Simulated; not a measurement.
# SiC (P6_3mc): Te_C, q = −1, part 2 of 2

One charge state (−1) of a substitutional impurity in SiC (P6_3mc), run in a cell of 108 host atoms with 1 C taken out and 1 Te put in.

Plane-wave PAW DFT, r2SCAN; relaxation and single points of a defect supercell at fixed charge in a uniform background.

So far: Set-up; Geometry, r2SCAN.

## Step 2: Geometry, r2SCAN (continued)

Level of this step: plane-wave PAW DFT, r2SCAN; relaxation of all atoms of a defect supercell at fixed charge in a uniform background; PAW set soft_1.

Step by step:

```csv
step,energy less that of the first step (eV),largest force component (eV/Å)
1,0.0000,19.9681
2,-11.7649,7.9807
3,-17.1525,2.3022
4,-17.7008,0.6659
5,-17.7355,0.9052
6,-17.8869,0.1749
7,-17.8895,0.2738
8,-17.9011,0.0609
9,-17.9020,0.0283
10,-17.9023,0.0198
```

The atoms that moved most (Å, from the sites as typed, ahead of the random displacement, the mean shift of all atoms taken out):

```csv
atom,dx,dy,dz,length
Si62,-0.453,0.263,-0.201,0.562
Si98,0.424,0.267,-0.195,0.538
Si50,-0.020,-0.489,-0.195,0.527
Si101,-0.009,0.006,0.375,0.375
C70,-0.024,0.015,-0.096,0.101
C71,-0.044,0.021,0.083,0.096
C106,0.020,0.014,-0.093,0.096
C58,-0.003,-0.020,-0.092,0.094
```

The largest force component ends at 0.0198 eV/Å, within the tolerance of 0.02 eV/Å. The energy fell by 17.90 eV, counted from the randomly displaced start.

Neighbours of Te104 at the end:

```csv
atom,distance (Å)
Si101,2.345
Si62,2.401
Si50,2.401
Si98,2.401
C70,3.099
C106,3.109
C58,3.112
C32,3.134
C80,3.135
C92,3.138
C8,3.143
C56,3.143
C68,3.143
```

## Step 3: Levels and charges at this geometry

Defect states can disperse in a cell of this size, so the energy is taken again at a 2×2×2 shifted mesh, on the relaxed structure. This run also reports how far each state near the gap is spread, and the spin density at the nuclei.

The sampling is now a 2×2×2 shifted mesh.

The input, qm1_M1.point/input.yaml:

```yaml
crystal:
  checkpoint: "../qm1_M1.relax.run"
  host: checkpoint
total_charge: -1
basis:
  ecutwfc: 500
  xc_grid: 2
hamiltonian:
  xc: r2scan
  pseudopotentials: { kind: paw, paw: { folder: soft_1 } }
kpoints:
  mp_grid: { grid: [2, 2, 2], shift: [0.5, 0.5, 0.5] }
magnetization:
  spin_polarized: true
  initial_magnetization: 1
  spin_locking: { lock_magnetization: hard }
scf:
  occupations: { method: fermi_dirac, width: 0.01 }
  max_iter: 80
output:
  forces: true
  eigenvalues: true
  charged_corrections:
    epsilon: [7.09, 7.09, 7.35]
    static_epsilon: [10.43, 10.43, 10.95]
    defect_position: [0.666667, 0.666667, 0.374367]
  eigenstates: { localisation: true }
  populations: true
  efg: {}
  band_densities: [{ bands: [v1, v1] }, { bands: [c1, c1] }]
  write_density: true
  write_potential: true
  volumetric_format: npy
checkpoint:
  read: "../qm1_M1.relax.run"
  write: "../qm1_M1.point.run"
  compress: false
  write_wavefunctions: false
  write_every: 100000
```

The run is started by

```sh
$ dft run input.yaml --threads 4 --pin off --max-ram 15073MiB --backend cpu --events-out ev --progress --plain --runs-dir out
```

Numbers of over 12 decimals in the logs are rounded to 6 here.

Log:

```text
[...]
crystal.checkpoint: the structure is that of <dir>, a `relax` run, at its step 10: its result, under r2scan at a charge of -1 e; 108 atoms read, 0 with a starting moment; crystal.structure_sha256 for this input is
Te: output.efg is read without spin–orbit coupling, which moves field gradients at and beside such atoms by some per cent and up to a factor of two; PAW files take it under magnetization.noncollinear and magnetization.spin_orbit
[...]
Crystal: 108 atoms, lattice volume = 1116.095 Å³
Basis set: ecut = 500 eV, 28399 PW (Γ), exchange–correlation on 144×144×240 points (8 copies of the dense FFT grid, shifted against one another)
Bands: 331, of which v1, the nominal top of the filled ones, is band 223 counted from 1 (222 counted from 0)
Symmetry: 1 space group operations
[...]
k-points: 4 of 8 (time reversal used)
[...]
Stability of the state it starts from, as read at its close in the collinear treatment: not read, because the mixer in use, unlike msr1, does not test its closes by its own steps (another_mixer); its run was given moments
Starting moments: Σ|m| = 1 μB on 108 of 108 sites; this step starts from the density that it was given
[...]
SCF iter   1: F=—  HF=-54853.800580 eV  |F-HF|=—  |Δ(HF+E_count)|=         —  Δρ=1.59e-3 (↑1.54e-3 ↓1.59e-3)  dr2=1.09e-1  dr2_τ=1.16e-3  dr2_m=1.68e-3  M=1.000 μB ∫|m|=1.895 μB  β_m=1.20  ethr=2.52e-5  ⟨swp⟩=9.1  Hψ=19811  notcnv=0  defer=3
[...]
spin=Collinear: Kerker preconditioning applied to the charge; magnetization (m = ρ↑ − ρ↓) channel mixes plain (no charge-response kernel on spin).
SCF iter   2: F=—  HF=-54853.812629 eV  |F-HF|=—  |Δ(HF+E_count)|=   1.20e-2  Δρ=1.16e-3 (↑1.14e-3 ↓1.16e-3)  dr2=8.92e-2  dr2_τ=1.17e-4  dr2_m=1.99e-4  M=1.000 μB ∫|m|=1.964 μB  β_m=1.20  ethr=2.45e-5  ⟨swp⟩=3.8  Hψ=3872  notcnv=0  defer=1  κ⁻¹=1.0e0(r=1)
[...]
SCF iter  21: F=-54853.816641 eV  HF=-54853.816641 eV  |F-HF|=2.17e-8  |Δ(HF+E_count)|=   1.54e-9  Δρ=4.85e-7 (↑4.85e-7 ↓4.48e-7)  dr2=2.68e-8  dr2_τ=2.06e-11  dr2_m=1.49e-10  M=1.000 μB ∫|m|=2.024 μB  ethr=9.81e-12  ⟨swp⟩=7.4  Hψ=12664  notcnv=0
SCF 1 converged in 21 iterations: F = -54853.816641 eV  dr2 = 2.68e-8
[...]
this state was not tested for a lower state beside it, because the mixer in use, unlike msr1, does not test its closes by its own steps (another_mixer; see scf.mixing.algorithm and scf.lower_state_search)
SCF converged after 21 iterations
Magnetization: 1.0000 μB (223.0000 up, 222.0000 down)
Absolute magnetization: 2.0335 μB (∫|ρ↑−ρ↓|, with the PAW one-centre terms)
[...]
Per-site moments (μB) at R_I (Å): [(0.000701912, 0.773750), (0.00234748, 0.774356), (0.0015863, 0.775026), [... 105 left out ...]
Free energy (F): -54853.816641 eV
[...]
Internal energy: -54853.812418 eV  (E = F + TS)
E sigma→0 (E₀):  -54853.814530 eV
Entropy (-TS):   -0.004223 eV (-0.039 meV/atom)
Fermi energy:    12.189799 (↑ 12.192206, ↓ 12.081052) eV
[...]
--- Forces (eV/Å), atoms counted from 1 ---
  atom   1  Si     0.05812044    -0.03873448     0.00007095
  atom   2  Si    -0.10317863     0.06306494     0.06869049
  [... 5 atoms left out ...]
  atom   8  C      0.14159659    -0.12941187    -0.10327116
  [... 23 atoms left out ...]
  atom  32  C      0.10351242    -0.15038122    -0.13568514
  [... 17 atoms left out ...]
  atom  50  Si    -0.03458142     0.03171923     0.04830066
  [... 5 atoms left out ...]
  atom  56  C      0.18091791    -0.11321802    -0.11768111
  [... 5 atoms left out ...]
  atom  62  Si     0.02895381    -0.07437192     0.10639894
  [... 17 atoms left out ...]
  atom  80  C     -0.02514936    -0.01285666    -0.10439275
  [... 11 atoms left out ...]
  atom  92  C      0.18588643     0.00725845    -0.07725190
  [... 5 atoms left out ...]
  atom  98  Si    -0.06506385     0.05615255     0.06109760
  [... 2 atoms left out ...]
  atom 101  Si     0.07728904    -0.05820331     0.11870120
  [... 2 atoms left out ...]
  atom 104  Te     0.02662267    -0.03310670    -0.06025084
  [... 4 atoms left out ...]
  max |Σ_I F_I| component: 2.42e-2 eV/Å
--- PAW observables at the nuclei: V_zz in 10²¹ V/m², potentials from the cell's mean, atoms counted from 1 ---
  [... 14 lines on atoms farther from the defect left out ...]
  atom   8  C  V_zz =    -1.067412   η = 0.5739   by run symmetry: allowed
            electrostatic potential = -419.061294 V   contact ρ = 865.666981 e/Å³   contact ρ_s (e/Å³): all electrons +0.117366, valence +0.122628
  [... 46 lines on atoms farther from the defect left out ...]
  atom  32  C  V_zz =    -1.041544   η = 0.5891   by run symmetry: allowed
[...]
atom  50  Si V_zz =    +3.597207   η = 0.0654   by run symmetry: allowed
[...]
atom  56  C  V_zz =    -1.083461   η = 0.5983   by run symmetry: allowed
[...]
atom  62  Si V_zz =    +3.403484   η = 0.0685   by run symmetry: allowed
[...]
atom  80  C  V_zz =    -0.989414   η = 0.6000   by run symmetry: allowed
[...]
atom  92  C  V_zz =    -1.021794   η = 0.5600   by run symmetry: allowed
[...]
atom  98  Si V_zz =    +3.600116   η = 0.0717   by run symmetry: allowed
[...]
atom 101  Si V_zz =    +4.442260   η = 0.0314   by run symmetry: allowed
[...]
atom 104  Te V_zz =   +12.615287   η = 0.1411   by run symmetry: allowed
[...]
F Makov-Payne    = n/a  (the rows are of the electrons' constant alone; dft place-levels tells what screens the charge)
[...]
--- Band table (eV; the first three rows and the last of 8) ---
[...]
[... further k-points left out ...]
--- Löwdin populations: 108 sites ---
  site symbol       q [e]    m [muB]
     0     Si      2.9353     0.0029
     1     Si      2.9788     0.0098
  [... 5 atoms left out ...]
     7      C      5.0020     0.0148
  [... 23 atoms left out ...]
    31      C      5.0000     0.0376
  [... 17 atoms left out ...]
    49     Si      3.1829    -0.1517
  [... 5 atoms left out ...]
    55      C      5.0005    -0.0057
  [... 5 atoms left out ...]
    61     Si      3.1895     0.1673
  [... 17 atoms left out ...]
    79      C      5.0029     0.0162
  [... 11 atoms left out ...]
    91      C      5.0012    -0.0075
  [... 5 atoms left out ...]
    97     Si      3.1835     0.1637
  [... 2 atoms left out ...]
   100     Si      3.1626     0.0120
  [... 2 atoms left out ...]
   103     Te     15.5350     0.0340
  [... 4 atoms left out ...]
  spilling = 0.010957 (of n_electrons = 445.000000)
--- Band densities, each state counted as filled ---
  window                                       electrons  max residual (eV)  cut levels
  bands: [v1, v1]                    1.000000 + 1.000000             1.1e-4           0
  bands: [c1, c1]                    1.000000 + 1.000000             1.4e-4           0
```

Elapsed: 12 min, on 4 threads of Arm Neoverse V1, shared host; peak memory 9.3 GiB; 46 min of CPU time.

Under r2SCAN at a 2×2×2 shifted mesh the largest force component on this structure is 0.19 eV/Å, so it isn't at rest in these settings.

From eigenstates.tsv, first k-point; energies on the run's zero. The participation number counts the atoms that a state is spread over, of 108; bands count from 0.

```csv
spin,band,energy (eV),occupation,participation,largest share on,share
down,216,9.145,1.00,68.8,C19,0.03
down,217,9.200,1.00,71.9,C24,0.03
down,218,9.297,1.00,48.3,Te104,0.07
down,219,9.445,1.00,55.7,Te104,0.06
down,220,9.696,1.00,16.9,Te104,0.16
down,221,11.945,1.00,31.0,Si50,0.12
down,222,12.420,0.00,91.6,Si101,0.02
down,223,12.499,0.00,63.4,Si101,0.05
down,224,12.731,0.00,88.5,Si62,0.04
down,225,12.850,0.00,77.0,Si98,0.05
down,226,13.228,0.00,90.4,Si50,0.04
up,217,9.193,1.00,71.1,C24,0.03
up,218,9.293,1.00,48.0,Te104,0.07
up,219,9.427,1.00,58.9,Te104,0.06
up,220,9.670,1.00,17.4,Te104,0.16
up,221,11.749,1.00,34.3,Si62,0.09
up,222,12.165,0.94,47.4,Si62,0.06
up,223,12.448,0.00,55.8,Si101,0.06
up,224,12.555,0.00,71.4,Si99,0.03
up,225,12.828,0.00,80.1,Si50,0.04
up,226,13.124,0.00,88.0,Si62,0.03
up,227,13.318,0.00,87.7,Si101,0.04
```

Löwdin populations of the atoms near the centre, and their excess over far atoms of the same element, which can also hold differences between inequivalent host sites (the log counts sites from 0):

```csv
atom,distance from the centre (Å),electrons,excess
Te104,0.08,15.535,-
Si101,2.27,3.163,0.216
Si50,2.41,3.183,0.236
Si98,2.42,3.184,0.236
Si62,2.45,3.189,0.242
C32,3.11,5.000,0.012
C92,3.12,5.001,0.013
C56,3.14,5.000,0.012
```

The atoms' spheres hold 0.27 of the 1 μB, none over 0.04 μB.

Isotropic hyperfine couplings from the contact spin densities (Fermi contact term with core polarisation, no dipolar part), the largest:

```csv
atom,isotope,distance from the centre (Å),contact spin density (e/Å³),A (MHz)
Te104,125Te,0.08,0.608,-128.1
Si62,29Si,2.45,0.532,-70.0
Si98,29Si,2.42,0.481,-63.3
Si50,29Si,2.41,-0.391,51.4
C106,13C,3.17,0.255,42.4
C68,13C,3.16,0.246,41.0
C70,13C,3.18,0.235,39.2
C32,13C,3.11,0.232,38.7
C58,13C,3.17,-0.191,-31.8
C82,13C,4.35,0.162,27.1
```

Spin density in the ac plane at fractional y = 0.667, through the centre, with atoms of Si and C and Te within 0.45 Å of it.

Values in units of 1e-2 e/Å³, 13 rows by 16 columns, each cell a mean:
```
 0.0  0.0  0.0  0.0  0.0  0.0  0.0  0.0  0.0  0.0  0.0  0.0  0.0  0.0  0.0  0.0
 0.0  0.0  0.0  0.0  0.0  0.0  0.0  0.0  0.0  0.0  0.0  0.0  0.0  0.0  0.0  0.0
 0.0  0.0  0.0  0.0  0.0  0.0  0.0  0.0  0.0  0.0  0.0  0.0  0.0  0.1  0.0  0.0
 0.0  0.0  0.0  0.0  0.0  0.0  0.0  0.0  0.0  0.0  0.0  0.0  0.0  0.0  0.1  0.0
 0.1  0.1  0.0  0.0  0.1  0.1  0.2  0.1  0.0  0.2  0.3  0.3  0.2  0.0  0.1  0.1
 0.1  0.1  0.0  0.0  0.1  0.1  0.1  0.0  0.0  0.2  0.4  0.4  0.1  0.0  0.0  0.1
 0.1  0.1  0.1  0.1  0.1  0.1  0.1  0.1  0.1  0.2  0.1  0.1  0.1  0.0  0.1  0.1
 0.2  0.1  0.0  0.0  0.1  0.3  0.2  0.1  0.2  0.4  0.1  0.2  0.5  0.2  0.1  0.2
 1.5  0.6  0.4  0.4  1.1  1.5  0.6  0.2  0.0  0.1  0.2  0.2  0.0  0.0  0.3  0.9
 0.0  0.1  0.5  0.4  0.0  0.0  0.0  0.2  0.1 -0.1  0.0  0.0 -0.1  0.1  0.1  0.0
 0.3  0.5  0.1  0.3  0.4  0.2  0.0 -0.1  0.3  0.4  0.1  0.2  0.4  0.1  0.0  0.1
 0.3  0.3  0.2  0.2  0.3  0.2  0.0  0.0  0.3  0.3  0.1  0.1  0.3  0.2 -0.1  0.1
 0.0  0.0  0.1  0.1  0.0  0.0  0.0  0.0  0.0  0.0  0.0  0.0  0.0  0.0  0.0  0.0
```
Columns run along a (9.2 Å), rows up along c (15.1 Å). Atoms in or near the plane, at fractional coordinates: Si at (0.00, 0.50), Si at (0.00, 0.00), C at (0.00, 0.87), C at (0.00, 0.38), Si at (0.33, 0.50), Si at (0.33, 0.00), C at (0.33, 0.87), C at (0.32, 0.38), Si at (0.67, 0.52), Si at (0.67, 0.00), C at (0.67, 0.87), Te at (0.67, 0.37).

Valence density in the ac plane at fractional y = 0.667, through the centre, with atoms of Si and C and Te within 0.45 Å of it. It is the smooth field of the valence electrons, not physical close to the nuclei.

Ten steps, logarithmic in the rise over the least value, from '0' (0 e/Å³) to '9' (11 e/Å³), each cell a mean:
```
22211122222211122222211222
44210123443210124443100134
55421235555321245554312345
55432235555322345554322345
22221222222221222222211222
00112210000122110000122100
00234321001234310001333210
01234321001344321002344310
00122210000122210001222210
00112210001122211111222110
12233322222233332123333322
12333332112333332112333331
22211122222211123332111222
44210124443100134543200134
55421245554211358996321245
55432345554322358986322345
22221222222111234443211122
00112210000111100000111100
00233321001233310001233210
01234421001344321002344320
00122210001222210001222210
00112110000112110001122110
12233322222233222122233222
12333332112333332123333331
```
Columns run along a (9.2 Å), rows up along c (15.1 Å). Atoms in or near the plane, at fractional coordinates: Si at (0.00, 0.50), Si at (0.00, 0.00), C at (0.00, 0.87), C at (0.00, 0.38), Si at (0.33, 0.50), Si at (0.33, 0.00), C at (0.33, 0.87), C at (0.32, 0.38), Si at (0.67, 0.52), Si at (0.67, 0.00), C at (0.67, 0.87), Te at (0.67, 0.37).

Electrostatic potential energy in the ac plane at fractional y = 0.667, through the centre, with atoms of Si and C and Te within 0.45 Å of it. With pseudopotentials it is smooth inside the atoms' cores, unlike the true potential.

Values in eV, 13 rows by 16 columns, each cell a mean:
```
-11   0  11  10  -5 -11  -5   9  11   1 -10  -9   6  11   7  -9
-23   2   7   8  -6 -24  -8   7   7   3 -22 -17   7   6   7 -16
  8   9   4   6  10   8  10   6   5   9   9   9   8   4   8  10
 13  11   7   8  12  13  12   8   7  11  13  13  10   6   9  12
 11   9   3   4  10  11  10   5   4   8  11  10   7   3   7  11
 -1   8  10  10   5  -1   5  10   9   1 -10  -9   6  10   9   2
-16  -8   9   7 -17 -14 -16   7  10  -4 -12 -13   4  11   1 -20
-13   6  12  11  -3 -13   2  12  10  -4  -6  -8   2  12  11  -6
-10   4   4   5  -2 -10   2   9   7  -9  -4  -8  -2   9   8  -5
 13  12   9  10  12  13  12  10  11  11  10  11  11  11  11  12
 12   9   2   5  11  12  10   4   3   9  12  12   7   2   7  12
 11  10   9   9  11  11  11   9   9  10  11  11  10   8  10  11
-11  -3   9   8  -9 -11  -9   8   9  -2 -12 -12   4  10   5 -12
```
Columns run along a (9.2 Å; values clipped at the 3rd and 97th percentile), rows up along c (15.1 Å). Atoms in or near the plane, at fractional coordinates: Si at (0.00, 0.50), Si at (0.00, 0.00), C at (0.00, 0.87), C at (0.00, 0.38), Si at (0.33, 0.50), Si at (0.33, 0.00), C at (0.33, 0.87), C at (0.32, 0.38), Si at (0.67, 0.52), Si at (0.67, 0.00), C at (0.67, 0.87), Te at (0.67, 0.37).

From the caveats of place-levels on the r2SCAN run of this state at a 2×2×2 shifted mesh, each cut to its opening words:

- charge −1 (1 μB): it parts from the run at its places by a charge that spreads by about 2.3 Å along one vector (1.4 Å or more is wide), by its potential at epsilon [7.09, 7.09, [...]
- charge −1 (1 μB): a band-filling correction moves a carrier to the host's band edge, which changes its energy by -0.148 eV
- charge −1 (1 μB): its sublattices stand up to 0.0448 Å off the host's, which by the two runs' forces adds about +0.03 eV to its energy against the host's, and moves the band [...]
- charge −1 (1 μB): flagged: stability check not made

## Step 4: Summary of results

```yaml
charge: −1
total_moment: 1.00 μB, locked in the input
energy_gained_in_the_first_finished_relaxation_of_this_state_as_set_up: 17.90 eV, from the randomly displaced start
largest_displacement_from_the_ideal_sites: 0.56 Å
neighbours_of_te104: Si 2.35, Si 2.40, Si 2.40, Si 2.40, C 3.10, C 3.11, C 3.11, C 3.13, C 3.14, C 3.14, C 3.14, C 3.14, C 3.14 Å
move_of_te104_off_its_site: 0.08 Å
states_at_the_filling_edge: filled in part
```

At charge −1 the cell relaxes by 17.90 eV from its start (a figure that depends in part on that start) in its first finished relaxation; after the last one (r2SCAN) atoms stand up to 0.56 Å from the ideal sites. place-levels (r2SCAN) holds charge −1 at 1 μB, and puts (0/−1) at 2.61 eV (with band filling) above the valence top, with a gap of 2.37 eV. The energy fell by 17.902 eV from the randomly displaced start; against the sites as typed, Si62 ends farthest off, by 0.56 Å, once the mean shift is taken out. Against a neutral run at the same places, place-levels reads the difference in charge as wide (2.33 Å where it is widest against the cell, wide from 1.39 Å); the carrier so read can be that of either run. Under r2SCAN at a 2×2×2 shifted mesh, some levels at the filling edge are filled in part, under a smearing of 0.01 eV. Under r2SCAN at a 2×2×2 shifted mesh, the place-levels run that reads this state adds a band-filling term of -0.15 eV, which it does where it finds carriers beyond a band edge of the host. Under r2SCAN the spin or a carrier reads as spread out; as far as it is, those hyperfine couplings shrink as the cell grows and aren't those of a centre alone. Limits: r2SCAN makes the gap too small and tends to spread out bound carriers; spin–orbit coupling, which can matter with heavy atoms, is left out; force components of up to 0.19 eV/Å remain in a run at the final settings.

[Logs are printed without paths, hosts, clocks, repeated set-up lines and the standing remarks that a program may print on its own settings, such as how far it seeks lower states.]

[Hosts, paths, dates, database ids (printed as entryN), source tags and the programs' standing remarks are cut or masked in the printed files.]

[A defect's name tells the site on which it was built; relaxed atoms can leave that site.]

[For some hosts the program warned that the k-mesh of the response run may be too coarse for force constants and the static dielectric constant; such warnings are not shown here.]
